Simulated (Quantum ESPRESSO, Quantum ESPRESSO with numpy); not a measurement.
# Strain and the band edges of YN, part 2 of 2

Wanted: volume and shear deformation potentials of YN, with elastic constants from the same runs.

Quantum ESPRESSO 7.5; DFT PBE, scalar-relativistic, plane waves, PseudoDojo norm-conserving pseudopotentials.

So far. Step 6 (Ground state of the strained cell: uniform, -1 %): The run ends at a pressure of 8.42 GPa. Step 8 (Ground state of the strained cell: along z, +1 %): The run ends at a pressure of 1.28 GPa.

### 10. Ground state of the strained cell: along z, -1 %

The opposite sign, so that central differences cancel the even orders.

The cell differs from the one that the last finished run ended in (a 3.466 → 3.431 Å, b 3.466 → 3.431 Å, α 60.2 → 59.8°, β 60.2 → 59.8°, γ 59.7 → 60.3°).

scf.in reads:

```
 &control
    calculation='scf',
    prefix='x',
    outdir='./tmp',
    pseudo_dir='./pseudo',
    tprnfor=.true.,
    tstress=.true.,
 /
 &system
    ibrav=0,
    nat=2,
    ntyp=2,
    ecutwfc=84.0,
    occupations='smearing',
    smearing='gaussian',
    degauss=0.002,
 /
 &electrons
    conv_thr=1.0d-10,
    mixing_beta=0.7,
    electron_maxstep=100,
 /
ATOMIC_SPECIES
 Y      88.9058  Y.upf
 N      14.0070  N.upf
CELL_PARAMETERS angstrom
     0.000000000    2.438500000    2.414115000
     2.438500000    0.000000000    2.414115000
     2.438500000    2.438500000    0.000000000
ATOMIC_POSITIONS crystal
 Y      0.000000000   0.000000000   0.000000000
 N      0.500000000   0.500000000   0.500000000
K_POINTS automatic
 10 10 10 0 0 0
```

Started as:

```
$ OMP_NUM_THREADS=1 mpirun -n 4 pw.x -nk 4 -in scf.in > scf.out
```

The program printed:

```text
[banner, memory and clock lines left out]
Program PWSCF v.7.5

     Message from routine setup:
     using ibrav=0 with symmetry is DISCOURAGED, use correct ibrav instead

     G-vector sticks info

     bravais-lattice index     =            0
     lattice parameter (alat)  =       6.4843  a.u.
     unit-cell volume          =     193.7448 (a.u.)^3
     number of atoms/cell      =            2
     number of atomic types    =            2
[...]
Total force =     0.000000     Total SCF correction =     0.000000

     Computing stress (Cartesian axis) and pressure

          total   stress  (Ry/bohr**3)                   (kbar)     P=       47.18
   0.00025832  -0.00000000   0.00000000           38.00       -0.00        0.00
   0.00000000   0.00025832  -0.00000000            0.00       38.00       -0.00
  -0.00000000  -0.00000000   0.00044550           -0.00       -0.00       65.53

     XML data file, charge density, pseudopotentials, collected wavefunctions
[key lines of the parts left out:]
!    total energy              =    -102.59647434 Ry
the Fermi energy is    12.5233 ev
convergence has been achieved in  13 iterations
```

It took 6.2 s on 4 MPI ranks of AMD EPYC 9R45 (Zen 5), shared host; peak memory 0.3 GiB; 24 s of CPU time.

The run ends at a pressure of 4.72 GPa.

### 11. Strained cell: along z, -1 %

bands.in reads:

```
 &control
  verbosity = 'high'
    calculation='bands',
    prefix='x',
    outdir='./tmp',
    pseudo_dir='./pseudo',
 /
 &system
  nbnd = 16
    ibrav=0,
    nat=2,
    ntyp=2,
    ecutwfc=84.0,
    occupations='smearing',
    smearing='gaussian',
    degauss=0.002,
 /
 &electrons
  diago_full_acc = .true.
  diago_thr_init = 1.0d-9
    conv_thr=1.0d-10,
    mixing_beta=0.7,
    electron_maxstep=100,
 /
ATOMIC_SPECIES
 Y      88.9058  Y.upf
 N      14.0070  N.upf
CELL_PARAMETERS angstrom
     0.000000000    2.438500000    2.414115000
     2.438500000    0.000000000    2.414115000
     2.438500000    2.438500000    0.000000000
ATOMIC_POSITIONS crystal
 Y      0.000000000   0.000000000   0.000000000
 N      0.500000000   0.500000000   0.500000000
K_POINTS crystal
 4
   0.000000000  0.500000000  0.500000000 1
   0.500000000  0.000000000  0.500000000 1
   0.500000000  0.500000000  0.000000000 1
   0.000000000  0.000000000  0.000000000 1
```

Started as:

```
$ OMP_NUM_THREADS=1 mpirun -n 4 pw.x -nk 4 -in bands.in > bands.out
```

The program printed:

```text
[banner, memory and clock lines left out]
Program PWSCF v.7.5

     Atomic positions and unit cell read from directory:
     ./tmp/x.save/

     Message from routine setup:
     using ibrav=0 with symmetry is DISCOURAGED, use correct ibrav instead

     G-vector sticks info

     bravais-lattice index     =            0
     lattice parameter (alat)  =       6.4843  a.u.
     unit-cell volume          =     193.7448 (a.u.)^3
     number of atoms/cell      =            2
     number of atomic types    =            2
     number of electrons       =        16.00
[...]
-28.1380  -8.8446  -8.2890  -8.2771  -0.0833  10.9328  12.0439  12.0971
    12.6086  19.3929  19.8613  20.4285  20.5447  22.8627  24.1451  29.0975

          k = 0.0000 0.7036 0.0000 (  2494 PWs)   bands (ev):

   -28.1380  -8.8446  -8.2890  -8.2771  -0.0833  10.9328  12.0439  12.0971
[...]
k = 0.0000 0.0000 0.7107 (  2482 PWs)   bands (ev):

[...]
k = 0.0000 0.0000 0.0000 (  2557 PWs)   bands (ev):

   -28.3066  -7.9474  -7.9474  -7.9393  -0.4861  12.4206  12.4206  12.4680
    15.5794  15.5794  15.6684  16.7469  17.5756  17.7319  23.3936  35.9790

     XML data file, pseudopotentials, collected wavefunctions
```

Elapsed: 1.3 s, on 4 MPI ranks; peak memory 0.3 GiB.

From the highest filled level of the list; bands 1 to 8 are filled. Levels at the listed points:

| k1 | k2 | k3 | band 6 (eV) | band 7 (eV) | band 8 (eV) | band 9 (eV) | band 10 (eV) | band 11 (eV) |
| --- | --- | --- | --- | --- | --- | --- | --- | --- |
| 0 | 0.5 | 0.5 | -1.535 | -0.4241 | -0.3709 | 0.1406 | 6.925 | 7.393 |
| 0.5 | 0 | 0.5 | -1.535 | -0.4241 | -0.3709 | 0.1406 | 6.925 | 7.393 |
| 0.5 | 0.5 | 0 | -1.442 | -0.4338 | -0.4338 | 0.1105 | 6.945 | 7.393 |
| 0 | 0 | 0 | -0.0474 | -0.0474 | 0 | 3.111 | 3.111 | 3.2 |

### 12. Ground state of the strained cell: shear along [111], +1 %

A shear along [111] gives the trigonal potential and C44.

The cell differs from the one that the last finished run ended in (a 3.431 → 3.483 Å, b 3.431 → 3.483 Å, c 3.449 → 3.483 Å, α 59.8 → 58.7°, β 59.8 → 58.7°, γ 60.3 → 58.7°).

scf.in, as its differences from that of step 10:

```diff
@@ -26,5 +26,5 @@
 CELL_PARAMETERS angstrom
-     0.000000000    2.438500000    2.414115000
-     2.438500000    0.000000000    2.414115000
-     2.438500000    2.438500000    0.000000000
+     0.048770000    2.462885000    2.462885000
+     2.462885000    0.048770000    2.462885000
+     2.462885000    2.462885000    0.048770000
 ATOMIC_POSITIONS crystal
```

Started as:

```
$ OMP_NUM_THREADS=1 mpirun -n 4 pw.x -nk 4 -in scf.in > scf.out
```

The program printed:

```text
[banner, memory and clock lines left out]
Program PWSCF v.7.5

     Message from routine setup:
     using ibrav=0 with symmetry is DISCOURAGED, use correct ibrav instead

     G-vector sticks info

     bravais-lattice index     =            0
     lattice parameter (alat)  =       6.5826  a.u.
     unit-cell volume          =     195.6435 (a.u.)^3
     number of atoms/cell      =            2
     number of atomic types    =            2
[...]
Total force =     0.000000     Total SCF correction =     0.000000

     Computing stress (Cartesian axis) and pressure

          total   stress  (Ry/bohr**3)                   (kbar)     P=       29.34
   0.00019946  -0.00017767  -0.00017767           29.34      -26.14      -26.14
  -0.00017767   0.00019946  -0.00017767          -26.14       29.34      -26.14
  -0.00017767  -0.00017767   0.00019946          -26.14      -26.14       29.34

     XML data file, charge density, pseudopotentials, collected wavefunctions
[key lines of the parts left out:]
!    total energy              =    -102.59606614 Ry
the Fermi energy is    12.4088 ev
convergence has been achieved in  12 iterations
```

Elapsed: 6.8 s, on 4 MPI ranks; peak memory 0.3 GiB.

The run ends at a pressure of 2.93 GPa.

### 13. Strained cell: shear along [111], +1 %

bands.in, as its differences from that of step 11:

```diff
@@ -28,5 +28,5 @@
 CELL_PARAMETERS angstrom
-     0.000000000    2.438500000    2.414115000
-     2.438500000    0.000000000    2.414115000
-     2.438500000    2.438500000    0.000000000
+     0.048770000    2.462885000    2.462885000
+     2.462885000    0.048770000    2.462885000
+     2.462885000    2.462885000    0.048770000
 ATOMIC_POSITIONS crystal
```

Started as:

```
$ OMP_NUM_THREADS=1 mpirun -n 4 pw.x -nk 4 -in bands.in > bands.out
```

The program printed:

```text
[banner, memory and clock lines left out]
Program PWSCF v.7.5

     Atomic positions and unit cell read from directory:
     ./tmp/x.save/

     Message from routine setup:
     using ibrav=0 with symmetry is DISCOURAGED, use correct ibrav instead

     G-vector sticks info

     bravais-lattice index     =            0
     lattice parameter (alat)  =       6.5826  a.u.
     unit-cell volume          =     195.6435 (a.u.)^3
     number of atoms/cell      =            2
     number of atomic types    =            2
     number of electrons       =        16.00
[...]
-28.3300  -9.0136  -8.4830  -8.4570  -0.1884  10.8026  11.8595  11.9686
    12.4735  19.1950  19.5812  20.2674  20.2703  22.6375  23.9066  28.6753

          k =-0.0071 0.7144-0.0071 (  2538 PWs)   bands (ev):

   -28.3300  -9.0136  -8.4830  -8.4570  -0.1884  10.8026  11.8595  11.9686
[...]
k =-0.0071-0.0071 0.7144 (  2538 PWs)   bands (ev):

[...]
k = 0.0000 0.0000 0.0000 (  2565 PWs)   bands (ev):

   -28.4936  -8.1505  -8.1326  -8.1326  -0.5999  12.2135  12.3461  12.3461
    15.1734  15.5683  15.5683  16.5807  17.4740  17.4740  23.2292  35.6341

     XML data file, pseudopotentials, collected wavefunctions
```

The job ended after 1.3 s (4 MPI ranks; peak memory 0.3 GiB; 4.6 s of CPU time).

From the highest filled level of the list; bands 1 to 8 are filled. Levels at the listed points:

| k1 | k2 | k3 | band 6 (eV) | band 7 (eV) | band 8 (eV) | band 9 (eV) | band 10 (eV) | band 11 (eV) |
| --- | --- | --- | --- | --- | --- | --- | --- | --- |
| 0 | 0.5 | 0.5 | -1.544 | -0.4866 | -0.3775 | 0.1274 | 6.849 | 7.235 |
| 0.5 | 0 | 0.5 | -1.544 | -0.4866 | -0.3775 | 0.1274 | 6.849 | 7.235 |
| 0.5 | 0.5 | 0 | -1.544 | -0.4866 | -0.3775 | 0.1274 | 6.849 | 7.235 |
| 0 | 0 | 0 | -0.1326 | 0 | 0 | 2.827 | 3.222 | 3.222 |

### 14. Ground state of the strained cell: shear along [111], -1 %

The opposite sign, so that central differences cancel the even orders.

The cell differs from the one that the last finished run ended in (a 3.483 → 3.414 Å, b 3.483 → 3.414 Å, c 3.483 → 3.414 Å, α 58.7 → 61.3°, β 58.7 → 61.3°, γ 58.7 → 61.3°).

scf.in, as its differences from that of step 12:

```diff
@@ -26,5 +26,5 @@
 CELL_PARAMETERS angstrom
-     0.048770000    2.462885000    2.462885000
-     2.462885000    0.048770000    2.462885000
-     2.462885000    2.462885000    0.048770000
+    -0.048770000    2.414115000    2.414115000
+     2.414115000   -0.048770000    2.414115000
+     2.414115000    2.414115000   -0.048770000
 ATOMIC_POSITIONS crystal
```

Started as:

```
$ OMP_NUM_THREADS=1 mpirun -n 4 pw.x -nk 4 -in scf.in > scf.out
```

The program printed:

```text
[banner, memory and clock lines left out]
Program PWSCF v.7.5

     Message from routine setup:
     using ibrav=0 with symmetry is DISCOURAGED, use correct ibrav instead

     G-vector sticks info

     bravais-lattice index     =            0
     lattice parameter (alat)  =       6.4523  a.u.
     unit-cell volume          =     195.6427 (a.u.)^3
     number of atoms/cell      =            2
     number of atomic types    =            2
[...]
Total force =     0.000000     Total SCF correction =     0.000000

     Computing stress (Cartesian axis) and pressure

          total   stress  (Ry/bohr**3)                   (kbar)     P=       29.32
   0.00019933   0.00016359   0.00016359           29.32       24.06       24.06
   0.00016359   0.00019933   0.00016359           24.06       29.32       24.06
   0.00016359   0.00016359   0.00019933           24.06       24.06       29.32

     XML data file, charge density, pseudopotentials, collected wavefunctions
[key lines of the parts left out:]
!    total energy              =    -102.59610772 Ry
the Fermi energy is    12.4256 ev
convergence has been achieved in  13 iterations
```

Run time: 7.1 s. Hardware: 4 MPI ranks; peak memory 0.3 GiB; 28 s of CPU time.

The run ends at a pressure of 2.93 GPa.

### 15. Strained cell: shear along [111], -1 %

bands.in, as its differences from that of step 13:

```diff
@@ -28,5 +28,5 @@
 CELL_PARAMETERS angstrom
-     0.048770000    2.462885000    2.462885000
-     2.462885000    0.048770000    2.462885000
-     2.462885000    2.462885000    0.048770000
+    -0.048770000    2.414115000    2.414115000
+     2.414115000   -0.048770000    2.414115000
+     2.414115000    2.414115000   -0.048770000
 ATOMIC_POSITIONS crystal
```

Started as:

```
$ OMP_NUM_THREADS=1 mpirun -n 4 pw.x -nk 4 -in bands.in > bands.out
```

The program printed:

```text
[banner, memory and clock lines left out]
Program PWSCF v.7.5

     Atomic positions and unit cell read from directory:
     ./tmp/x.save/

     Message from routine setup:
     using ibrav=0 with symmetry is DISCOURAGED, use correct ibrav instead

     G-vector sticks info

     bravais-lattice index     =            0
     lattice parameter (alat)  =       6.4523  a.u.
     unit-cell volume          =     195.6427 (a.u.)^3
     number of atoms/cell      =            2
     number of atomic types    =            2
     number of electrons       =        16.00
[...]
-28.3299  -9.0128  -8.4894  -8.4509  -0.1883  10.8027  11.8576  11.9705
    12.4744  19.1945  19.5770  20.2448  20.2974  22.6393  23.9070  28.6634

          k = 0.0071 0.7002 0.0071 (  2534 PWs)   bands (ev):

   -28.3299  -9.0128  -8.4894  -8.4509  -0.1883  10.8027  11.8576  11.9705
[...]
k = 0.0071 0.0071 0.7002 (  2534 PWs)   bands (ev):

[...]
k = 0.0000 0.0000 0.0000 (  2595 PWs)   bands (ev):

   -28.4935  -8.1437  -8.1437  -8.1280  -0.5999  12.2605  12.2605  12.3848
    15.3158  15.3158  15.6637  16.5988  17.4732  17.4732  23.2307  35.7110

     XML data file, pseudopotentials, collected wavefunctions
```

Run time: 1.3 s. Hardware: 4 MPI ranks; peak memory 0.3 GiB; 4.7 s of CPU time.

From the highest filled level of the list; bands 1 to 8 are filled. Levels at the listed points:

| k1 | k2 | k3 | band 6 (eV) | band 7 (eV) | band 8 (eV) | band 9 (eV) | band 10 (eV) | band 11 (eV) |
| --- | --- | --- | --- | --- | --- | --- | --- | --- |
| 0 | 0.5 | 0.5 | -1.582 | -0.5272 | -0.4143 | 0.0897 | 6.81 | 7.192 |
| 0.5 | 0 | 0.5 | -1.582 | -0.5272 | -0.4143 | 0.0897 | 6.81 | 7.192 |
| 0.5 | 0.5 | 0 | -1.582 | -0.5272 | -0.4143 | 0.0897 | 6.81 | 7.192 |
| 0 | 0 | 0 | -0.1243 | -0.1243 | 0 | 2.931 | 2.931 | 3.279 |

### 16. Deformation potentials

Levels of different cells share no zero. Differences between bands need none; single edges are taken against the potential at the nuclei and a deep semicore band.

This step: DFT PBE, scalar-relativistic, plane waves, PseudoDojo norm-conserving pseudopotentials (Quantum ESPRESSO with numpy post-processing).

This step gave:

* bulk modulus: 171.9 GPa
* conduction volume potential: 6.64 eV, from the deepest semicore band
* valence volume potential: 4.873 eV, from the deepest semicore band
* C11: 342.4 GPa
* C12: 86.4 GPa
* C44: 125.5 GPa
* shear deformation potential b: -1.498 eV (Bir-Pikus, valence band at Γ)
* shear deformation potential d: -2.472 eV (Bir-Pikus, valence band at Γ)
* Ξu of the X valleys: 2.899 eV, Herring-Vogt Xi_u of that conduction valley
* effective acoustic potentials: 6.92, 6.17 eV, electrons and holes, as the scattering model takes them: the volume part, with a shear part where a uniaxial potential or b and d were obtained; below cubic symmetry the r.m.s. over the strain directions that were run, each counted once
* volume deformation potential of the gap: 1.767 eV, dE_gap/dlnV
* pressure coefficient of the gap: -10.3 meV/GPa

Central differences at +-0.01; hydro per unit volume strain; trig: xy = yz = xz; mean over a degenerate set; potential at the nuclei: smooth potential under a Gaussian of 0.2 Å, mean over atoms; neither reference gives absolute potentials. Deformation, by row:

| strain | band | point | kx (Å⁻¹) | ky (Å⁻¹) | kz (Å⁻¹) | dE/d(strain), from the electrostatic potential at the nuclei (eV) | the same from the deepest semicore band (eV) | lowest branch less the mean (eV) | highest branch less the mean (eV) |
| --- | --- | --- | --- | --- | --- | --- | --- | --- | --- |
| hydro | conduction | X | -1.288 | 0 | 0 | 5.732 | 6.64 | - | - |
| hydro | valence | Γ | 0 | 0 | 0 | 3.965 | 4.873 | 0 | 0 |
| zz | conduction | X | -1.288 | 0 | 0 | 4.764 | 5.674 | - | - |
| zz | conduction | X | 0 | 0 | -1.288 | 7.663 | 8.574 | - | - |
| zz | valence | Γ | 0 | 0 | 0 | 3.964 | 4.874 | -2.997 | 1.498 |
| trig | conduction | X | -1.288 | 0 | 0 | -0.04 | -0.036 | - | - |
| trig | valence | Γ | 0 | 0 | 0 | 0.004 | 0.008 | -8.563 | 4.281 |

One per cent more volume, by uniform scaling, moves the gap of 0.18 eV by +18 meV.

### 17. Outcome

```json
{
 "bulk modulus": "171.9 GPa",
 "conduction volume potential": "6.64 eV, from the deepest semicore band",
 "valence volume potential": "4.873 eV, from the deepest semicore band",
 "C11": "342.4 GPa",
 "C12": "86.4 GPa",
 "C44": "125.5 GPa",
 "shear deformation potential b": "-1.498 eV (Bir-Pikus, valence band at Γ)",
 "shear deformation potential d": "-2.472 eV (Bir-Pikus, valence band at Γ)",
 "Ξu of the X valleys": "2.899 eV, Herring-Vogt Xi_u of that conduction valley",
 "effective acoustic potentials": "6.92, 6.17 eV, electrons and holes, as the scattering model takes them: the volume part, with a shear part where a uniaxial potential or b and d were obtained; below cubic symmetry the r.m.s. over the strain directions that were run, each counted once",
 "volume deformation potential of the gap": "1.767 eV, dE_gap/dlnV",
 "pressure coefficient of the gap": "-10.3 meV/GPa"
}
```

**Reading.** The gap changes by 1.77 eV per unit of uniform volume strain, and by -10 meV per GPa of hydrostatic pressure. Uniform shrinking of the cell narrows the gap. A stretch along a cube axis splits the equivalent conduction valleys, which repopulates them and changes the conductivity mass. Differences between bands need no reference. Shifts of a single edge depend on the reference, and neither one used here is absolute. Spin–orbit coupling is left out, which can shift and split bands of the heavier elements.

[Launcher and loader lines and one remark on files are left out of these logs.]

[Logs are printed without paths, hosts, clocks, repeated set-up lines and the standing remarks that a program may print on its own settings, such as how far it seeks lower states.]

[Hosts, paths, dates, database ids (printed as entryN), source tags and the programs' standing remarks are cut or masked in the printed files.]
